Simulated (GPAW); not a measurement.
**Cost against accuracy in the optics of BaTiO3**

How far do the settings move the optical read-outs of BaTiO3? The cell comes from an older database entry, whose edges can differ from later determinations, mostly by under a per cent.

Method: DFT, PBE, plane-wave PAW (GPAW data sets), scalar-relativistic, RPA, optical limit, in GPAW 26.7.0.

The database entry behind the starting cell differs from later determinations by our own check (c/a about 0.6 % short), so it need not match the best structure at ambient conditions.

## 1. The structure

The structure is tetragonal, space group P4mm (No. 99). Conventional cell: a = 4.000 Å, b = 4.000 Å, c = 4.018 Å, α = 90.00°, β = 90.00°, γ = 90.00°. Nearest to Ba lie 12 O at 2.79 to 2.88 Å. Nearest to Ti lie 6 O at 1.89 to 2.13 Å. Nearest to O lie 2 Ti at 2.00 Å and 4 Ba at 2.79 to 2.88 Å. Nearest to O lie 2 Ti at 1.89 to 2.13 Å and 4 Ba at 2.83 Å. Farther neighbours and most contacts between anions are not listed.

Coordinates:

```cif
data_structure
_symmetry_space_group_name_H-M 'P 1'
_symmetry_Int_Tables_number 1
_cell_length_a 3.9998
_cell_length_b 3.9998
_cell_length_c 4.0180
_cell_angle_alpha 90.000
_cell_angle_beta 90.000
_cell_angle_gamma 90.000
_cell_volume 64.28
loop_
_atom_site_label
_atom_site_type_symbol
_atom_site_fract_x
_atom_site_fract_y
_atom_site_fract_z
_atom_site_occupancy
Ba1 Ba 0.00000 0.00000 0.00000 1
Ti2 Ti 0.50000 0.50000 0.49000 1
O3 O 0.00000 0.50000 0.51700 1
O4 O 0.50000 0.00000 0.51700 1
O5 O 0.50000 0.50000 0.01900 1
```

## 2. Ground state

The self-consistent density comes first; it also tells whether there is a gap, which decides the occupations and the need for a Drude term.

This step: DFT, PBE, plane-wave PAW (GPAW data sets), scalar-relativistic, ground state (GPAW 26.7.0).

Input file gs.py:

```python
from ase import Atoms
from ase.dft.bandgap import bandgap
from gpaw import GPAW, PW, FermiDirac

atoms = Atoms(['Ba', 'Ti', 'O', 'O', 'O'],
              cell=[[3.999800000000, 0.000000000000, 0.000000000000],
                    [0.000000000000, 3.999800000000, 0.000000000000],
                    [0.000000000000, 0.000000000000, 4.018000000000]],
              scaled_positions=[[0.000000000000, 0.000000000000, 0.000000000000],
                                [0.500000000000, 0.500000000000, 0.490000000000],
                                [0.000000000000, 0.500000000000, 0.517000000000],
                                [0.500000000000, 0.000000000000, 0.517000000000],
                                [0.500000000000, 0.500000000000, 0.019000000000]],
              pbc=[True, True, True])
atoms.calc = GPAW(mode=PW(500), xc='PBE', kpts={'size': (6, 6, 6), 'gamma': True},
                  occupations=FermiDirac(0.05), maxiter=150, txt='gs.txt')
print('energy (eV)', atoms.get_potential_energy())
print('Fermi level (eV)', atoms.calc.get_fermi_level())
print('valence electrons', atoms.calc.get_number_of_electrons())
print('gap (eV)', bandgap(atoms.calc, output=None)[0])
print('direct gap (eV)', bandgap(atoms.calc, direct=True, output=None)[0])
atoms.calc.write('gs.gpw')
```

Command:

```sh
OMP_NUM_THREADS=1 python gs.py
```

Numbers of over 12 decimals in the logs are rounded to 6 here.

The log of the run:

```text
__  _  _
 | _ |_)|_||  |
 |__||  | ||/\| - 26.7.0

Versions:
  Python: 3.12.14
  ASE:    3.29.0
  Numpy:  2.5.5
  Scipy:  1.18.1
  Libxc:  7.0.0

Input parameters:
  mode=PW(ecut=500.0),
  kpts=MonkhorstPack(size=(6, 6, 6), gamma=True),
  maxiter=150,
  occupations=Occupations(name='fermi-dirac', width=0.05, fixmagmom=False),
  xc=XC(name='PBE')

Diagonalizing LCAO Hamiltonian
Converting LCAO to pw mode
   .---------.
[...]
|         26 |        12.765 |     0.000 |
|         27 |        15.002 |     0.000 |

Gap: 1.811 eV
Transition (v -> c):
  (s=0, k=39, n=19, [0.50, 0.50, 0.50]) -> (s=0, k=0, n=20, [0.00, 0.00, 0.00])
Direct/indirect transitions are different
Direct gap: 2.090 eV
Transition at: (s=0, k=0, n=19, [0.00, 0.00, 0.00])

--- standard output ---
energy (eV) -38.198410
Fermi level (eV) 8.615977
valence electrons 40.0
gap (eV) 1.811109
direct gap (eV) 2.089939
[key lines of the parts left out:]
Converged in 11 steps
Free energy:     -38.198410
dipole moment: (-35.454764, -35.454764, -33.922629)  # |e|*Ang
```

The job ended after 29 s (1 thread of Intel Xeon Platinum 8375C at 2.90GHz (Ice Lake), shared host; peak memory 0.19 GiB).

This step gave:

```
energy                 : -38.20 eV
Fermi energy           : 8.616 eV
gap on the k-mesh      : 1.811 eV
direct gap on the mesh : 2.090 eV
electrons              : 40
```

There is a gap, 1.81 eV on this mesh (points off the mesh can give less), so no carriers' term is needed.

## 3. Bands for the response

At the fixed density, many empty bands are solved on the mesh of the response, since the spectrum sums over them.

This step: DFT, PBE, plane-wave PAW (GPAW data sets), scalar-relativistic, bands at fixed density (GPAW 26.7.0).

Input file nscf.py:

```python
from ase.dft.bandgap import bandgap
from gpaw import GPAW, FermiDirac

calc = GPAW('gs.gpw').fixed_density(kpts={'size': (7, 7, 7), 'gamma': True}, nbands=57, convergence={'bands': 51},
                                    occupations=FermiDirac(0.001), txt='nscf.txt')
print('gap (eV)', bandgap(calc, output=None)[0])
print('direct gap (eV)', bandgap(calc, direct=True, output=None)[0])
print('top band over the Fermi level (eV)', min(calc.get_eigenvalues(kpt=k)[50] for k in range(len(calc.get_ibz_k_points()))) - calc.get_fermi_level())
calc.write('full.gpw', mode='all')
```

Command:

```sh
OMP_NUM_THREADS=1 python nscf.py
```

The log of the run:

```text
Diagonalizing LCAO Hamiltonian
Converting LCAO to pw mode
convergence criteria:
- Maximum integral of absolute [eigenst]ate change: 4e-08 eV^2 / valence electron
maximum number of iterations: 150

SCF iterations
|iter     |      energy | eigst |  dens |
|iter:   1||             | +3.24 |       |
|iter:   2||             | +2.07 |       |
|iter:   3||             | +0.93 |       |
[...]
|iter:  10||             | -6.02 |       |
|iter:  11||             | -6.78 |       |
|iter:  12||             | -7.45c|       |
SCF steps: 12
  __  _  _
 | _ |_)|_||  |
 |__||  | ||/\| - 26.7.0

Versions:
  Python: 3.12.14
  ASE:    3.29.0
  Numpy:  2.5.5
  Scipy:  1.18.1
  Libxc:  7.0.0

Input parameters:
  mode=PW(ecut=500.0),
  convergence={'bands': 51},
  gpts=array([21, 21, 21]),
  kpts=MonkhorstPack(size=(7, 7, 7), gamma=True),
  maxiter=150,
  nbands=57,
  occupations=Occupations(name='fermi-dirac', width=0.001, fixmagmom=False),
  parallel={},
  xc=XC(name='PBE')

--- standard output ---
gap (eV) 1.903688
direct gap (eV) 2.089939
top band over the Fermi level (eV) 27.566873
```

Elapsed: 53 s, on 1 thread; peak memory 0.24 GiB.

Read-outs, printed or worked out from the files:

| Item | Value |
| --- | --- |
| gap on the k-mesh | 1.904 eV |

## 4. Dielectric function, RPA

Local fields let the induced charge screen the field inside the cell, which as a rule lowers ε, most along directions where the density is uneven.

This step: DFT, PBE, plane-wave PAW (GPAW data sets), scalar-relativistic, RPA, optical limit (GPAW 26.7.0).

Input file df.py:

```python
from gpaw.response.df import DielectricFunction

df = DielectricFunction('full.gpw', frequencies={'type': 'nonlinear', 'domega0': 0.03, 'omega2': 8},
                        ecut=50,
                        eta=0.15,
                        nbands=51,
                        txt='df.txt')
for direction in ['x', 'z']:
    df.get_dielectric_function(xc='RPA', direction=direction, filename=f'df_{direction}.csv')
```

Command:

```sh
OMP_NUM_THREADS=1 python df.py
```

The log of the run:

```text
Using integrator: PointIntegrator
NonLinearFrequencyDescriptor(from 0.000 to 88.070 eV, 529 points)
Nonperiodic BCs:  [False False False]
Using integrator: PointIntegrator
NonLinearFrequencyDescriptor(from 0.000 to 88.070 eV, 529 points)
Nonperiodic BCs:  [False False False]

Calculating chi0 body with:
    Ground state adapter containing:
    Number of spins: 1
    Number of kpoints: 343
    Number of irreducible kpoints: 40
    Number of completely occupied states: 20
    Number of partially occupied states: 20

    Linear response parametrization:
    q_c: [0.0, 0.0, 0.0]
[...]
Calculating chi0 optical extensions with:
    Ground state adapter containing:
    Number of spins: 1
    Number of kpoints: 343
    Number of irreducible kpoints: 40
    Number of completely occupied states: 20
    Number of partially occupied states: 20

    Linear response parametrization:
    Number of frequency points: 529
    Planewave cutoff: 50.0
    Number of bands: 51
    Number of planewaves: 57
    Broadening (eta): 0.15
Integrating chi0 head and wings.

Symmetries of q_c:
    Direct symmetries (Uq -> q): 8
    Indirect symmetries (TUq -> q): 8
In total 16 allowed symmetries.

40 groups of equivalent kpoints. 88.338192% reduction.

Integral kind: spectral function wings
```

The job ended after 11 s (1 thread; peak memory 0.37 GiB).

This step gave:

- electronic dielectric constant ε∞, mean over x, y and z (by symmetry where fewer were run): 5.846

Sum at mesh points, not converged in k; values under the direct gap are tails of Lorentzian lines. Im ε against photon energy; read off at these points:

```tsv
photon energy (eV)	E ∥ x	E ∥ z
0.00	0	0
0.50	0.0332	0.0244
1.00	0.0764	0.0540
1.50	0.155	0.0990
2.00	0.498	0.199
2.50	1.37	0.654
3.00	3.29	1.96
3.50	5.07	3.74
4.00	6.38	5.72
4.16	7.24	6.61
4.50	6.13	5.55
5.00	3.49	3.86
5.50	2.91	3.09
6.00	2.88	3.03
6.50	3.46	3.73
7.00	4.19	4.39
7.21	4.54	4.94
7.50	4.38	4.76
8.00	4.37	5.23
8.50	4.24	4.69
8.70	4.66	4.87
9.00	4.00	4.21
9.50	3.67	4.11
10.00	3.71	3.78
10.50	3.53	3.46
11.00	2.74	2.70
11.50	2.26	2.24
12.00	1.89	1.84
12.50	1.31	1.35
13.00	0.923	0.952
13.50	0.718	0.735
```

## 5. Scissors of 0.4 eV

The gap is opened by hand; the transitions move up and the static response falls.

df.py, as its differences from that of step 4:

```diff
@@ -6,2 +6,3 @@
                         nbands=51,
+                        eshift=0.4,
                         txt='df.txt')
```

Command:

```sh
OMP_NUM_THREADS=1 python df.py
```

The log of the run:

```text
Using integrator: PointIntegrator
NonLinearFrequencyDescriptor(from 0.000 to 88.070 eV, 529 points)
Nonperiodic BCs:  [False False False]
Using integrator: PointIntegrator
NonLinearFrequencyDescriptor(from 0.000 to 88.070 eV, 529 points)
Nonperiodic BCs:  [False False False]

Calculating chi0 body with:
    Ground state adapter containing:
    Number of spins: 1
    Number of kpoints: 343
    Number of irreducible kpoints: 40
    Number of completely occupied states: 20
    Number of partially occupied states: 20

    Linear response parametrization:
    q_c: [0.0, 0.0, 0.0]
[...]
Calculating chi0 optical extensions with:
    Ground state adapter containing:
    Number of spins: 1
    Number of kpoints: 343
    Number of irreducible kpoints: 40
    Number of completely occupied states: 20
    Number of partially occupied states: 20

    Linear response parametrization:
    Number of frequency points: 529
    Planewave cutoff: 50.0
    Number of bands: 51
    Number of planewaves: 57
    Broadening (eta): 0.15
Integrating chi0 head and wings.

Symmetries of q_c:
    Direct symmetries (Uq -> q): 8
    Indirect symmetries (TUq -> q): 8
In total 16 allowed symmetries.

40 groups of equivalent kpoints. 88.338192% reduction.

Integral kind: spectral function wings
```

It took 11 s on 1 thread; peak memory 0.37 GiB.

Read-outs, printed or worked out from the files:

* electronic dielectric constant ε∞, mean over x, y and z (by symmetry where fewer were run): 5.537

The runs together, line E ∥ x. The Im ε, E ∥ x by photon energy; read off at these points:

```tsv
photon energy (eV)	base run	scissors of 0.4 eV
0.00	0	0
0.50	0.0332	0.0243
1.00	0.0764	0.0536
1.50	0.155	0.0976
2.00	0.498	0.190
2.50	1.37	0.706
3.00	3.29	1.70
3.50	5.07	3.53
4.00	6.38	5.56
4.16	7.24	5.39
4.50	6.13	7.08
4.56	5.62	7.25
5.00	3.49	5.26
5.50	2.91	3.55
6.00	2.88	2.61
6.50	3.46	3.23
7.00	4.19	3.28
7.21	4.54	3.68
7.50	4.38	4.35
8.00	4.37	4.16
8.50	4.24	4.46
8.70	4.66	3.99
9.00	4.00	4.55
9.09	4.06	4.67
9.50	3.67	4.08
10.00	3.71	3.58
10.50	3.53	3.91
11.00	2.74	3.40
11.50	2.26	2.66
12.00	1.89	2.22
12.50	1.31	1.72
13.00	0.923	1.37
13.50	0.718	0.967
```

ε∞ goes from 5.85 to 5.54, at about the same cost with the bands' step included (this step alone took 11 s, against 11 s).

## 6. Scissors of 0.8 eV

df.py, as its differences from that of step 5:

```diff
@@ -6,3 +6,3 @@
                         nbands=51,
-                        eshift=0.4,
+                        eshift=0.8,
                         txt='df.txt')
```

Command:

```sh
OMP_NUM_THREADS=1 python df.py
```

The log of the run:

```text
Using integrator: PointIntegrator
NonLinearFrequencyDescriptor(from 0.000 to 88.070 eV, 529 points)
Nonperiodic BCs:  [False False False]
Using integrator: PointIntegrator
NonLinearFrequencyDescriptor(from 0.000 to 88.070 eV, 529 points)
Nonperiodic BCs:  [False False False]

Calculating chi0 body with:
    Ground state adapter containing:
    Number of spins: 1
    Number of kpoints: 343
    Number of irreducible kpoints: 40
    Number of completely occupied states: 20
    Number of partially occupied states: 20

    Linear response parametrization:
    q_c: [0.0, 0.0, 0.0]
[...]
Calculating chi0 optical extensions with:
    Ground state adapter containing:
    Number of spins: 1
    Number of kpoints: 343
    Number of irreducible kpoints: 40
    Number of completely occupied states: 20
    Number of partially occupied states: 20

    Linear response parametrization:
    Number of frequency points: 529
    Planewave cutoff: 50.0
    Number of bands: 51
    Number of planewaves: 57
    Broadening (eta): 0.15
Integrating chi0 head and wings.

Symmetries of q_c:
    Direct symmetries (Uq -> q): 8
    Indirect symmetries (TUq -> q): 8
In total 16 allowed symmetries.

40 groups of equivalent kpoints. 88.338192% reduction.

Integral kind: spectral function wings
```

Run time: 11 s. Hardware: 1 thread; peak memory 0.37 GiB.

Read-outs, printed or worked out from the files:

| Item | Value |
| --- | --- |
| electronic dielectric constant ε∞, mean over x, y and z (by symmetry where fewer were run) | 5.272 |

The runs together, line E ∥ x. Table of Im ε, E ∥ x by photon energy; read off at these points:

```tsv
photon energy (eV)	base run	scissors of 0.8 eV
0.000	0	0
0.250	0.0161	0.00907
0.500	0.0332	0.0185
0.750	0.0527	0.0286
1.000	0.0764	0.0399
1.250	0.108	0.0529
1.500	0.155	0.0688
1.750	0.242	0.0890
2.000	0.498	0.116
2.250	0.923	0.158
2.500	1.37	0.231
2.750	2.16	0.429
3.000	3.29	0.881
3.250	3.96	1.27
3.500	5.07	2.05
3.750	5.38	3.10
4.000	6.38	3.85
4.156	7.24	4.25
4.250	7.09	4.72
4.500	6.13	5.46
4.750	4.22	6.03
5.000	3.49	7.22
5.250	3.70	6.46
5.500	2.91	4.50
5.750	2.66	3.58
6.000	2.88	3.69
6.250	3.36	3.11
6.500	3.46	2.59
6.750	3.44	2.76
7.000	4.19	3.35
7.210	4.54	3.51
7.250	4.47	3.53
7.500	4.38	3.32
7.750	3.79	4.16
8.000	4.37	4.52
8.250	4.13	4.35
8.500	4.24	3.86
8.704	4.67	4.05
8.750	4.60	4.22
9.000	4.00	4.26
9.250	4.16	4.07
9.500	3.67	4.65
9.750	3.50	4.04
10.000	3.71	4.19
10.250	3.94	3.76
10.500	3.53	3.53
10.750	3.00	3.64
11.000	2.74	4.00
11.250	2.45	3.55
11.500	2.26	3.16
11.750	2.09	2.77
12.000	1.89	2.53
12.250	1.41	2.27
12.500	1.31	2.12
12.750	1.19	1.96
13.000	0.923	1.52
13.250	0.942	1.29
13.500	0.718	1.28
13.750	0.610	0.934
```

ε∞ goes from 5.85 to 5.27, at about the same cost with the bands' step included (this step alone took 11 s, against 11 s).

## 7. Scissors of 1.2 eV

df.py, as its differences from that of step 6:

```diff
@@ -6,3 +6,3 @@
                         nbands=51,
-                        eshift=0.8,
+                        eshift=1.2,
                         txt='df.txt')
```

Command:

```sh
OMP_NUM_THREADS=1 python df.py
```

The log of the run:

```text
Using integrator: PointIntegrator
NonLinearFrequencyDescriptor(from 0.000 to 88.070 eV, 529 points)
Nonperiodic BCs:  [False False False]
Using integrator: PointIntegrator
NonLinearFrequencyDescriptor(from 0.000 to 88.070 eV, 529 points)
Nonperiodic BCs:  [False False False]

Calculating chi0 body with:
    Ground state adapter containing:
    Number of spins: 1
    Number of kpoints: 343
    Number of irreducible kpoints: 40
    Number of completely occupied states: 20
    Number of partially occupied states: 20

    Linear response parametrization:
    q_c: [0.0, 0.0, 0.0]
[...]
Calculating chi0 optical extensions with:
    Ground state adapter containing:
    Number of spins: 1
    Number of kpoints: 343
    Number of irreducible kpoints: 40
    Number of completely occupied states: 20
    Number of partially occupied states: 20

    Linear response parametrization:
    Number of frequency points: 529
    Planewave cutoff: 50.0
    Number of bands: 51
    Number of planewaves: 57
    Broadening (eta): 0.15
Integrating chi0 head and wings.

Symmetries of q_c:
    Direct symmetries (Uq -> q): 8
    Indirect symmetries (TUq -> q): 8
In total 16 allowed symmetries.

40 groups of equivalent kpoints. 88.338192% reduction.

Integral kind: spectral function wings
```

The job ended after 11 s (1 thread; peak memory 0.37 GiB).

Read-outs, printed or worked out from the files:

| Quantity | Value |
| --- | --- |
| electronic dielectric constant ε∞, mean over x, y and z (by symmetry where fewer were run) | 5.043 |

The runs together, line E ∥ x. Table of Im ε, E ∥ x by photon energy; read off at these points:

```tsv
photon energy (eV)	base run	scissors of 1.2 eV
0.000	0	0
0.250	0.0161	0.00714
0.500	0.0332	0.0145
0.750	0.0527	0.0223
1.000	0.0764	0.0308
1.250	0.108	0.0404
1.500	0.155	0.0515
1.750	0.242	0.0649
2.000	0.498	0.0816
2.250	0.923	0.104
2.500	1.37	0.135
2.750	2.16	0.185
3.000	3.29	0.288
3.250	3.96	0.612
3.500	5.07	0.988
3.750	5.38	1.53
4.000	6.38	2.32
4.156	7.24	3.15
4.250	7.09	3.44
4.500	6.13	4.09
4.750	4.22	5.41
5.000	3.49	5.45
5.250	3.70	6.79
5.367	3.40	7.27
5.500	2.91	6.95
5.750	2.66	5.74
6.000	2.88	4.07
6.250	3.36	3.51
6.500	3.46	3.65
6.750	3.44	2.75
7.000	4.19	2.73
7.210	4.54	2.92
7.250	4.47	3.06
7.500	4.38	3.38
7.750	3.79	3.37
8.000	4.37	3.65
8.250	4.13	4.25
8.500	4.24	4.35
8.704	4.67	4.39
8.750	4.60	4.31
9.000	4.00	3.81
9.250	4.16	4.46
9.500	3.67	4.00
9.750	3.50	4.42
9.888	3.56	4.67
10.000	3.71	4.46
10.250	3.94	4.01
10.500	3.53	4.08
10.750	3.00	3.62
11.000	2.74	3.52
11.250	2.45	3.81
11.500	2.26	3.80
11.750	2.09	3.49
12.000	1.89	2.89
12.250	1.41	2.72
12.500	1.31	2.37
12.750	1.19	2.26
13.000	0.923	2.08
13.250	0.942	1.82
13.500	0.718	1.34
13.750	0.610	1.35
```

ε∞ goes from 5.85 to 5.04, at about the same cost with the bands' step included (this step alone took 11 s, against 11 s).

The most distinct maxima of the Im ε, E ∥ x (base run) lie at 4.16 and 8.70 eV, the highest at 4.16 eV. 

(Part 1 of 2 ends here.)

[Machine, clock and banner lines and Python warnings are left out of the logs.]

[Logs are printed without paths, hosts, clocks, repeated set-up lines and the standing remarks that a program may print on its own settings, such as how far it seeks lower states.]

[Hosts, paths, dates, database ids (printed as entryN), source tags and the programs' standing remarks are cut or masked in the printed files.]
